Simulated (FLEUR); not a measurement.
# NaNiO2: parallel and opposed starts

Aim: find out whether NaNiO2 carries moments, and which collinear order costs least.

Method: PBEsol; all-electron FLAPW, Dirac cores, scalar-relativistic bands, in FLEUR MaX-R8.1.

**What experiment says.**

“Ordering and Spin Waves in NaNiO2 : A Stacked Quantum Ferromagnet” (2004, arxiv:cond-mat/0409727) reports for NaNiO2, monoclinic Jahn-Teller distorted layered structure, by neutron diffraction (30 g polycrystalline, solid-state synthesis in O2): moment (ordered moment per Ni, approximate) about 1 μB [only stated as consistent with modelling of very weak magnetic Bragg peaks; no refined …].

This is a report of a sequence of runs, with most program output left out.

### Step 1. The structure

It takes space group C2/m (No. 12, monoclinic). Conventional cell: a = 5.330 Å, b = 2.860 Å, c = 5.590 Å, α = 90.00°, β = 110.50°, γ = 90.00°. Nearest to Na lie 6 O at 2.29 to 2.34 Å. Nearest to Ni lie 6 O at 1.95 to 2.17 Å. Nearest to O lie 3 Ni at 1.95 to 2.17 Å and 3 Na at 2.29 to 2.34 Å. Farther neighbours and most contacts between anions are not listed.

Structure file:

```cif
data_structure
_symmetry_space_group_name_H-M 'P 1'
_symmetry_Int_Tables_number 1
_cell_length_a 3.0244
_cell_length_b 3.0244
_cell_length_c 5.5900
_cell_angle_alpha 107.974
_cell_angle_beta 107.974
_cell_angle_gamma 56.435
_cell_volume 39.91
loop_
_atom_site_label
_atom_site_type_symbol
_atom_site_fract_x
_atom_site_fract_y
_atom_site_fract_z
_atom_site_occupancy
Na1 Na 0.50000 0.50000 0.50000 1
Ni2 Ni 0.00000 0.00000 0.00000 1
O3 O 0.27800 0.27800 0.79500 1
O4 O 0.72200 0.72200 0.20500 1
```

### Step 2. Run 1 (ferro +)

The parallel start comes first: it shows whether parallel moments hold.

inpgen writes inp.xml from crystal.txt; cutoffs, mixing, functional, smearing and local orbitals are then set in the file. The k list default-1 (kpts.xml, not shown) is a Γ-centred 8×8×4 mesh; where the ranks do not divide the number of points, some are split in two of half the weight.

inp.xml

```
<?xml version="1.0" encoding="UTF-8" standalone="no"?>
<fleurInput fleurInputVersion="0.39">
   <comment>
      NaNiO2
   </comment>
   <calculationSetup>
      <cutoffs Kmax="4.4" Gmax="13.2" GmaxXC="13.2" numbands="0"/>
      <scfLoop itmax="130" minDistance="0.00002" maxIterBroyd="15" imix="Anderson" alpha="0.05" precondParam="0.0" spinf="2.0" sdNocoIR="T"/>
      <coreElectrons ctail="T" frcor="F" kcrel="0" coretail_lmax="0"/>
      <xcFunctional name="PBEs" relativisticCorrections="F"/>
      <magnetism jspins="2"/>
      <soc l_soc="F" theta="0.0" phi="0.0" spav="F"/>
      <expertModes spex="0" secvar="F"/>
      <geometryOptimization l_f="F" forcealpha="1.0" forcemix="BFGS" epsdisp="0.00001" epsforce="0.00001"/>
      <ldaU l_linMix="F" mixParam="0.05" spinf="1.0"/>
   </calculationSetup>
   <cell>
      <bzIntegration valenceElectrons="39.0" mode="hist" fermiSmearingEnergy="0.00183747">
         <kPointListSelection listName="default-1"/>
         <xi:include xmlns:xi="http://www.w3.org/2001/XInclude" href="kpts.xml"> </xi:include>
      </bzIntegration>
      <xi:include xmlns:xi="http://www.w3.org/2001/XInclude" href="sym.xml"> </xi:include>
      <bulkLattice scale="1.0">
         <bravaisMatrix>
            <row-1>    5.0361201220589997    -2.7023083581779996     0.0000000000000000</row-1>
            <row-2>    5.0361201220589997     2.7023083581779996     0.0000000000000000</row-2>
            <row-3>   -3.6994398489547748     0.0000000000000000     9.8946013357109095</row-3>
         </bravaisMatrix>
      </bulkLattice>
   </cell>
   <atomSpecies>
      <species name="Sodium (Na)" element="Na" atomicNumber="11">
         <mtSphere radius="2.63" gridPoints="869" logIncrement="0.013"/>
         <atomicCutoffs lmax="10" lnonsphr="8"/>
         <electronConfig flipSpins="F">
            <coreConfig>(1s1/2)</coreConfig>
            <valenceConfig>(2s1/2) (2p1/2) (2p3/2) (3s1/2)</valenceConfig>
            <stateOccupation state="(3s1/2)" spinUp="0.500000" spinDown="0.500000"/>
         </electronConfig>
         <energyParameters s="3" p="3" d="3" f="4"/>
         <lo type="SCLO" l="0" n="2" eDeriv="0"/>
         <lo type="SCLO" l="1" n="2" eDeriv="0"/>
      </species>
      <species name="Nickel (Ni2.001" element="Ni" atomicNumber="28">
         <mtSphere radius="2.3" gridPoints="761" logIncrement="0.016"/>
         <atomicCutoffs lmax="8" lnonsphr="6"/>
         <electronConfig flipSpins="F">
            <coreConfig>(1s1/2) (2s1/2) (2p1/2) (2p3/2)</coreConfig>
            <valenceConfig>(3s1/2) (3p1/2) (3p3/2) (4s1/2) (3d3/2) (3d5/2)</valenceConfig>
            <stateOccupation state="(3d3/2)" spinUp="2.0" spinDown="1.2"/>
            <stateOccupation state="(3d5/2)" spinUp="3.0" spinDown="1.8"/>
         </electronConfig>
         <energyParameters s="4" p="4" d="3" f="4"/>
         <lo type="SCLO" l="0" n="3" eDeriv="0"/>
         <lo type="SCLO" l="1" n="3" eDeriv="0"/>
      </species>
      <species name="Oxygen (O)" element="O" atomicNumber="8">
         <mtSphere radius="1.3" gridPoints="431" logIncrement="0.024"/>
         <atomicCutoffs lmax="6" lnonsphr="4"/>
         <electronConfig flipSpins="F">
            <coreConfig>(1s1/2)</coreConfig>
            <valenceConfig>(2s1/2) (2p1/2) (2p3/2)</valenceConfig>
            <stateOccupation state="(2p1/2)" spinUp="0.666667" spinDown="0.666667"/>
            <stateOccupation state="(2p3/2)" spinUp="1.333333" spinDown="1.333333"/>
         </electronConfig>
         <energyParameters s="2" p="2" d="3" f="4"/>
      </species>
   </atomSpecies>
   <atomGroups>
      <atomGroup species="Sodium (Na)">
         <relPos label="                   1">1.000/2.000 1.000/2.000 1.000/2.000</relPos>
         <force calculate="T" relaxXYZ="TTT"/>
      </atomGroup>
      <atomGroup species="Nickel (Ni2.001">
         <relPos label="                   2">.0000000000 .0000000000 .0000000000</relPos>
         <force calculate="T" relaxXYZ="TTT"/>
      </atomGroup>
      <atomGroup species="Oxygen (O)">
         <relPos label="                   3">.2780000000 .2780000000 -.2050000000</relPos>
         <relPos label="                   4">-.2780000000 -.2780000000 .2050000000</relPos>
         <force calculate="T" relaxXYZ="TTT"/>
      </atomGroup>
   </atomGroups>
   <output dos="F" band="F" slice="F">
      <bandDOS minEnergy="-.5*Htr" maxEnergy="0.5*Htr" sigma="0.015" storeEVData="T"/>
      <plotting iplot="0" polar="F">
         <plot TwoD="T" vec1="  1.0  0.0  0.0" vec2="  0.0  1.0  0.0" vec3="  0.0  0.0  1.0" zero="  0.0  0.0  0.0" file="plot"/>
      </plotting>
      <moessbauerParams electricFieldGradient="F" isomerShift="F" coreHyperfine="F" valenceHyperfine="F"/>
   </output>
</fleurInput>
```

crystal.txt

```
NaNiO2
&input film=F cartesian=F /
2.66500000000  -1.43000000000  0.00000000000
2.66500000000  1.43000000000  0.00000000000
-1.95765926120  0.00000000000  5.23599753790
1.8897261246
1.0 1.0 1.0

4
11 0.50000000000  0.50000000000  0.50000000000
28 0.00000000000  0.00000000000  0.00000000000 : 2.001
8 0.27800000000  0.27800000000  0.79500000000
8 0.72200000000  0.72200000000  0.20500000000

&kpt div1=8 div2=8 div3=4 gamma=T /
```

Started as:

```console
$ OMP_NUM_THREADS=1 inpgen -f crystal.txt > inpgen.log  # inp.xml is then edited as shown
$ OMP_NUM_THREADS=1 mpirun -n 4 fleur_MPI > fleur.log
```

Run time: 68 s. Hardware: 4 MPI ranks of Intel Xeon Platinum 8375C at 2.90GHz (Ice Lake), shared host; peak memory 0.41 GiB.

Spin moment in the muffin-tin sphere by atom:

```tsv
atom	spin moment in the muffin-tin sphere (μB)
Na1	0.017
Ni2	0.735
O3	0.097
O4	0.097
```

Numbers from this step:

| Property | Result |
| --- | --- |
| free energy | -49840.7232 eV |
| program's band gap on this mesh (in a metal only a level spacing) | 0.02268 eV |
| magnetization | 0.9997 μB |
| final state | ferromagnetic |

After 26 cycles the largest moment stands at 0.735 μB.

### Step 3. Run 2 (antiferro q=(1/2,1/2,0) +-)

Another pattern of signs weighs the neighbour shells otherwise.

The cell is doubled to 8 atoms to hold this order. The mesh is halved along the doubled vector, so that both cells sample the same points. The k list default-1 (kpts.xml, not shown) is a Γ-centred 4×8×4 mesh.

inp.xml: that of step 2 with these lines changed.

```diff
@@ -17,3 +17,3 @@
    <cell>
-      <bzIntegration valenceElectrons="39.0" mode="hist" fermiSmearingEnergy="0.00183747">
+      <bzIntegration valenceElectrons="78.0" mode="hist" fermiSmearingEnergy="0.00183747">
          <kPointListSelection listName="default-1"/>
@@ -24,4 +24,4 @@
          <bravaisMatrix>
-            <row-1>    5.0361201220589997    -2.7023083581779996     0.0000000000000000</row-1>
-            <row-2>    5.0361201220589997     2.7023083581779996     0.0000000000000000</row-2>
+            <row-1>   10.0722402441179995    -5.4046167163559993     0.0000000000000000</row-1>
+            <row-2>   10.0722402441179995     0.0000000000000000     0.0000000000000000</row-2>
             <row-3>   -3.6994398489547748     0.0000000000000000     9.8946013357109095</row-3>
@@ -56,2 +56,15 @@
       </species>
+      <species name="Nickel (Ni-2.001" element="Ni" atomicNumber="28">
+         <mtSphere radius="2.3" gridPoints="761" logIncrement="0.016"/>
+         <atomicCutoffs lmax="8" lnonsphr="6"/>
+         <electronConfig flipSpins="F">
+            <coreConfig>(1s1/2) (2s1/2) (2p1/2) (2p3/2)</coreConfig>
+            <valenceConfig>(3s1/2) (3p1/2) (3p3/2) (4s1/2) (3d3/2) (3d5/2)</valenceConfig>
+            <stateOccupation state="(3d3/2)" spinUp="1.2" spinDown="2.0"/>
+            <stateOccupation state="(3d5/2)" spinUp="1.8" spinDown="3.0"/>
+         </electronConfig>
+         <energyParameters s="4" p="4" d="3" f="4"/>
+         <lo type="SCLO" l="0" n="3" eDeriv="0"/>
+         <lo type="SCLO" l="1" n="3" eDeriv="0"/>
+      </species>
       <species name="Oxygen (O)" element="O" atomicNumber="8">
@@ -70,3 +83,7 @@
       <atomGroup species="Sodium (Na)">
-         <relPos label="                   1">1.000/2.000 1.000/2.000 1.000/2.000</relPos>
+         <relPos label="                   1">.0000000000 1.000/2.000 1.000/2.000</relPos>
+         <force calculate="T" relaxXYZ="TTT"/>
+      </atomGroup>
+      <atomGroup species="Sodium (Na)">
+         <relPos label="                   2">1.000/2.000 1.000/2.000 1.000/2.000</relPos>
          <force calculate="T" relaxXYZ="TTT"/>
@@ -74,3 +91,7 @@
       <atomGroup species="Nickel (Ni2.001">
-         <relPos label="                   2">.0000000000 .0000000000 .0000000000</relPos>
+         <relPos label="                   3">.0000000000 .0000000000 .0000000000</relPos>
+         <force calculate="T" relaxXYZ="TTT"/>
+      </atomGroup>
+      <atomGroup species="Nickel (Ni-2.001">
+         <relPos label="                   4">1.000/2.000 .0000000000 .0000000000</relPos>
          <force calculate="T" relaxXYZ="TTT"/>
@@ -78,4 +99,9 @@
       <atomGroup species="Oxygen (O)">
-         <relPos label="                   3">.2780000000 .2780000000 -.2050000000</relPos>
-         <relPos label="                   4">-.2780000000 -.2780000000 .2050000000</relPos>
+         <relPos label="                   5">.0000000000 .2780000000 -.2050000000</relPos>
+         <relPos label="                   7">.0000000000 -.2780000000 .2050000000</relPos>
+         <force calculate="T" relaxXYZ="TTT"/>
+      </atomGroup>
+      <atomGroup species="Oxygen (O)">
+         <relPos label="                   6">1.000/2.000 .2780000000 -.2050000000</relPos>
+         <relPos label="                   8">1.000/2.000 -.2780000000 .2050000000</relPos>
          <force calculate="T" relaxXYZ="TTT"/>
```

crystal.txt

```
NaNiO2
&input film=F cartesian=F /
5.33000000000  -2.86000000000  0.00000000000
5.33000000000  0.00000000000  0.00000000000
-1.95765926120  0.00000000000  5.23599753790
1.8897261246
1.0 1.0 1.0

8
11 0.00000000000  0.50000000000  0.50000000000
11 0.50000000000  0.50000000000  0.50000000000
28 0.00000000000  0.00000000000  0.00000000000 : 2.001
28 0.50000000000  0.00000000000  0.00000000000 : -2.001
8 0.00000000000  0.27800000000  0.79500000000
8 0.50000000000  0.27800000000  0.79500000000
8 0.00000000000  0.72200000000  0.20500000000
8 0.50000000000  0.72200000000  0.20500000000

&kpt div1=4 div2=8 div3=4 gamma=T /
```

Elapsed: 6 min, on 4 MPI ranks; peak memory 0.86 GiB; 24 min of CPU time.

Spin moment in the muffin-tin sphere by atom:

```tsv
atom	spin moment in the muffin-tin sphere (μB)
Na1	0.017
Na2	-0.017
Ni3	0.744
Ni4	-0.744
O5	0.076
O6	-0.076
O7	0.076
O8	-0.076
```

This step gave:

```
free energy                                                       : -99681.4087 eV
program's band gap on this mesh (in a metal only a level spacing) : 0.03125 eV
magnetization                                                     : 0 μB
final state                                                       : antiferromagnetic
```

It lies 18.8 meV a seeded atom over the first start, and its largest moment is 0.744 μB against 0.735 μB.

### Step 4. Run 3 (antiferro q=(0,1/2,1/2) +-)

This order needs a doubled cell of 8 atoms. Its mesh is not equivalent to the first one. The k list default-1 (kpts.xml, not shown) is a Γ-centred 8×4×4 mesh.

inp.xml: that of step 3 with these lines changed.

```diff
@@ -24,5 +24,5 @@
          <bravaisMatrix>
-            <row-1>   10.0722402441179995    -5.4046167163559993     0.0000000000000000</row-1>
-            <row-2>   10.0722402441179995     0.0000000000000000     0.0000000000000000</row-2>
-            <row-3>   -3.6994398489547748     0.0000000000000000     9.8946013357109095</row-3>
+            <row-1>    5.0361201220589997    -2.7023083581779996     0.0000000000000000</row-1>
+            <row-2>   10.0722402441179995     5.4046167163559993     0.0000000000000000</row-2>
+            <row-3>    1.3366802731042249     2.7023083581779996     9.8946013357109095</row-3>
          </bravaisMatrix>
@@ -83,3 +83,3 @@
       <atomGroup species="Sodium (Na)">
-         <relPos label="                   1">.0000000000 1.000/2.000 1.000/2.000</relPos>
+         <relPos label="                   1">1.000/2.000 .0000000000 1.000/2.000</relPos>
          <force calculate="T" relaxXYZ="TTT"/>
@@ -95,3 +95,3 @@
       <atomGroup species="Nickel (Ni-2.001">
-         <relPos label="                   4">1.000/2.000 .0000000000 .0000000000</relPos>
+         <relPos label="                   4">.0000000000 1.000/2.000 .0000000000</relPos>
          <force calculate="T" relaxXYZ="TTT"/>
@@ -99,4 +99,4 @@
       <atomGroup species="Oxygen (O)">
-         <relPos label="                   5">.0000000000 .2780000000 -.2050000000</relPos>
-         <relPos label="                   7">.0000000000 -.2780000000 .2050000000</relPos>
+         <relPos label="                   5">.2780000000 -.2585000000 -.2050000000</relPos>
+         <relPos label="                   7">-.2780000000 .2585000000 .2050000000</relPos>
          <force calculate="T" relaxXYZ="TTT"/>
@@ -104,4 +104,4 @@
       <atomGroup species="Oxygen (O)">
-         <relPos label="                   6">1.000/2.000 .2780000000 -.2050000000</relPos>
-         <relPos label="                   8">1.000/2.000 -.2780000000 .2050000000</relPos>
+         <relPos label="                   6">.2780000000 .2415000000 -.2050000000</relPos>
+         <relPos label="                   8">-.2780000000 -.2415000000 .2050000000</relPos>
          <force calculate="T" relaxXYZ="TTT"/>
```

crystal.txt

```
NaNiO2
&input film=F cartesian=F /
2.66500000000  -1.43000000000  0.00000000000
5.33000000000  2.86000000000  0.00000000000
0.70734073880  1.43000000000  5.23599753790
1.8897261246
1.0 1.0 1.0

8
11 0.50000000000  0.00000000000  0.50000000000
11 0.50000000000  0.50000000000  0.50000000000
28 0.00000000000  0.00000000000  0.00000000000 : 2.001
28 0.00000000000  0.50000000000  0.00000000000 : -2.001
8 0.27800000000  0.74150000000  0.79500000000
8 0.27800000000  0.24150000000  0.79500000000
8 0.72200000000  0.25850000000  0.20500000000
8 0.72200000000  0.75850000000  0.20500000000

&kpt div1=8 div2=4 div3=4 gamma=T /
```

Run time: 5.1 min. Hardware: 4 MPI ranks; peak memory 0.84 GiB.

Spin moment in the muffin-tin sphere by atom:

```tsv
atom	spin moment in the muffin-tin sphere (μB)
Na1	-0.017
Na2	0.017
Ni3	0.730
Ni4	-0.730
O5	-0.091
O6	0.091
O7	-0.091
O8	0.091
```

This step gave:

* free energy: -99681.4115 eV
* program's band gap on this mesh (in a metal only a level spacing): 0.07841 eV
* magnetization: 0 μB
* final state: antiferromagnetic

It lies 17.4 meV a seeded atom over the first start, and its largest moment is 0.730 μB against 0.735 μB.

(Part 1 of 2 ends here.)

[Logs and program files are shortened in this print: banners, set-up blocks, solver, clock and traceback lines can be left out without a mark of their own.]

[Logs are printed without paths, hosts, clocks, repeated set-up lines and the standing remarks that a program may print on its own settings, such as how far it seeks lower states.]

[Hosts, paths, dates, database ids (printed as entryN), source tags and the programs' standing remarks are cut or masked in the printed files.]

[Where a cell is said to come from a database of computed structures, the database is the Materials Project.]
